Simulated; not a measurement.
# Changed inputs in constrained RPA: OsCl4 (Cmmm)

Aim: hold the target of a cRPA run on OsCl4 (Cmmm) and move one thing at a time.

Program: an electronic-structure code. Level of theory: constrained RPA on LDA, plane waves, PAW. Results are calculated unless marked as measured.

Report form: the programs' logs are mostly left out.

## (1) Set-up

The structure is orthorhombic, space group Cmmm (No. 65). The conventional cell has a = 7.929 Å, b = 8.326 Å, c = 3.560 Å, α = 90.00°, β = 90.00°, γ = 90.00°. Os has 6 Cl at 2.26 to 2.38 Å nearest. Cl has 2 Os at 2.38 Å nearest. Nearest to Cl lie 1 Os at 2.26 Å. Farther neighbours and most contacts between anions are not listed.

Structure file:

```cif
data_structure
_symmetry_space_group_name_H-M 'Cmmm'
_symmetry_Int_Tables_number 65
_cell_length_a 7.9290
_cell_length_b 8.3260
_cell_length_c 3.5600
_cell_angle_alpha 90.000
_cell_angle_beta 90.000
_cell_angle_gamma 90.000
_cell_volume 235.02
loop_
_atom_site_label
_atom_site_type_symbol
_atom_site_symmetry_multiplicity
_atom_site_Wyckoff_symbol
_atom_site_fract_x
_atom_site_fract_y
_atom_site_fract_z
_atom_site_occupancy
Os1 Os 2 a 0.00000 0.00000 0.00000 1
Cl1 Cl 4 j 0.50000 0.68940 0.50000 1
Cl2 Cl 4 g 0.28520 0.00000 0.00000 1
```

The cell and positions come from the Crystallography Open Database and are kept as given unless a step says otherwise. Spin-orbit coupling is left out unless a step names it. The default PAW set here is soft_2. Its files were made with PBE.

## (2) Base: Os t2g + anion p, bands v14 to c1, 4×4×6 mesh, medium accuracy

Constrained RPA screens the interaction with every transition except those inside the target bands, which a later many-body model would treat itself.

input.yaml reads:

```yaml
crystal:
  lattice:
    - [3.9645, -2.94368553, 2.94368553]
    - [3.9645, 2.94368553, -2.94368553]
    - [0.0, 2.51730014, 2.51730014]
  atoms:
    - { symbol: Os, position: [0.0, 0.0, 0.0] }
    - { symbol: Cl, position: [0.8106, 0.1894, 0.5] }
    - { symbol: Cl, position: [0.1894, 0.8106, 0.5] }
    - { symbol: Cl, position: [0.2852, 0.2852, 0.0] }
    - { symbol: Cl, position: [0.7148, 0.7148, 0.0] }
kpoints:
  mp_grid: { grid: [4, 4, 6] }
hamiltonian:
  xc: lda
scf:
  occupations: { method: gaussian, width: 0.08 }
  n_extra_bands: 19
  max_iter: 150
output:
  crpa:
    kmesh: [4, 4, 6]
    target_bands: [v14, c1]
    projections:
      - { species: Os, l: d, shell: 5, orbitals: [dxz, dyz, dxy] }
      - { species: Cl, l: p, shell: 3 }
  local_orbitals:
    kmesh: [8, 8, 12]
    orbitals:
      - { species: Os, l: d, shell: 5, orbitals: [dxz, dyz, dxy] }
      - { species: Cl, l: p, shell: 3 }
    window: { bands: [v14, c1] }
    seedname: lo
```

On the command line:

```bash
$ dft run input.yaml --threads 4 --pin off --max-ram 9216MiB --backend cpu --events-out ev --progress --plain --runs-dir out
```

It took 22 min on 4 threads of Arm Neoverse V2, shared host; peak memory 1 GiB; 87 min of CPU time.

Numbers from this step:

| Item | Value |
| --- | --- |
| U | 4.091 eV |
| U prime (inter-orbital) | 3.204 eV |
| J | 0.4136 eV |
| bare V | 14.11 eV |
| bare J | 0.5840 eV |
| stated bound on U | 0.004565 eV |
| U over bare V | 0.2900 |
| electrons in the window | 28.00 |
| head of the constrained inverse dielectric matrix | 0.2628 |
| least eigenvalue of the projection's overlap | 0.4964 |
| target functions | 15 |
| bands in the sums | 46 |
| r.m.s. miss of the model bands | 1.24e-5 eV |
| width of the target bands | 7.359 eV |
| weight of the projected orbitals in the window | 0.9671 |

On the Os t2g shell, screening brings the on-site interaction from 14.1 eV down to U = 4.09 eV.

## (3) Changed: 2×2×4 mesh

input.yaml, as its differences from that of step 2:

```diff
@@ -21,3 +21,3 @@
   crpa:
-    kmesh: [4, 4, 6]
+    kmesh: [2, 2, 4]
     target_bands: [v14, c1]
@@ -26,8 +26 @@
       - { species: Cl, l: p, shell: 3 }
-  local_orbitals:
-    kmesh: [8, 8, 12]
-    orbitals:
-      - { species: Os, l: d, shell: 5, orbitals: [dxz, dyz, dxy] }
-      - { species: Cl, l: p, shell: 3 }
-    window: { bands: [v14, c1] }
-    seedname: lo
```

The job ended after 79 s (4 threads; peak memory 0.81 GiB).

Numbers from this step:

| Item | Value |
| --- | --- |
| U | 4.136 eV |
| U prime (inter-orbital) | 3.248 eV |
| J | 0.4139 eV |
| bare V | 14.15 eV |
| bare J | 0.5846 eV |
| stated bound on U | 0.004979 eV |
| U over bare V | 0.2923 |
| electrons in the window | 28.00 |
| head of the constrained inverse dielectric matrix | 0.2584 |
| least eigenvalue of the projection's overlap | 0.4964 |
| target functions | 15 |
| bands in the sums | 46 |
| width of the target bands | 7.359 eV |
| weight of the projected orbitals in the window | 0.9671 |

On the Os t2g shell, screening brings the on-site interaction from 14.2 eV down to U = 4.14 eV.

## (4) Changed: 2×2×2 mesh

input.yaml, as its differences from that of step 3:

```diff
@@ -21,3 +21,3 @@
   crpa:
-    kmesh: [2, 2, 4]
+    kmesh: [2, 2, 2]
     target_bands: [v14, c1]
```

Run time: 33 s. Hardware: 4 threads; peak memory 0.77 GiB.

This step gave:

| Quantity | Value |
| --- | --- |
| U | 4.394 eV |
| U prime (inter-orbital) | 3.515 eV |
| J | 0.4063 eV |
| bare V | 14.08 eV |
| bare J | 0.5748 eV |
| stated bound on U | 0.005847 eV |
| U over bare V | 0.3120 |
| electrons in the window | 28 |
| head of the constrained inverse dielectric matrix | 0.2921 |
| least eigenvalue of the projection's overlap | 0.4964 |
| target functions | 15 |
| bands in the sums | 46 |
| width of the target bands | 7.359 eV |
| weight of the projected orbitals in the window | 0.9671 |

On the Os t2g shell, screening brings the on-site interaction from 14.1 eV down to U = 4.39 eV.

## (5) Changed: one k-point

input.yaml, as its differences from that of step 4:

```diff
@@ -21,3 +21,3 @@
   crpa:
-    kmesh: [2, 2, 2]
+    kmesh: [1, 1, 1]
     target_bands: [v14, c1]
```

It took 4.2 s on 4 threads; peak memory 0.7 GiB; 14 s of CPU time.

The run ended normally, though the input holds a fault or crude settings.

The fault put into this input: one k-point. It printed U = 4.19 eV, which is no property of the model meant.

## (6) Side by side

Times are wall times on 4 threads of Arm Neoverse V2, shared host, good to a factor of about two.

```csv
run,bare V (eV),U (eV),J (eV),bound on U (eV),width (eV),time
target window,14.11,4.091,0.414,0.0046,7.36,22 min
2×2×4 mesh,14.15,4.136,0.414,0.0050,7.36,79 s
2×2×2 mesh,14.08,4.394,0.406,0.0058,7.36,33 s
```

## (7) What came out

```json
{"target window": "U 4.09 eV, J 0.41 eV", "2×2×4 mesh": "U 4.14 eV, J 0.41 eV", "2×2×2 mesh": "U 4.39 eV, J 0.41 eV"}
```

What this shows: 2×2×4 mesh moves U by +0.05 eV at 0.059 times the time. 2×2×2 mesh moves U by +0.30 eV at 0.025 times the time. The printed bound covers the solver alone, not the mesh, and no denser mesh than the base was run. The parent state is non-magnetic and the interaction static (zero frequency); U depends on the window and the orbitals, so it belongs to this model alone. Spin-orbit coupling, which is strong for atoms this heavy, is left out. A window that holds the anion p bands defines a model with explicit ligands; its U belongs to that model and is not the U of DFT+U.

[Paths, hosts, dates, memory and timing lines, banners, echoed tables and standing remarks are left out of the program output.]

[Logs are printed without paths, hosts, clocks, repeated set-up lines and the standing remarks that a program may print on its own settings, such as how far it seeks lower states.]

[Runs of the session that timed out or met a known fault of the program may be left out.]

[Hosts, paths, dates, database ids (printed as entryN), source tags and the programs' standing remarks are cut or masked in the printed files.]
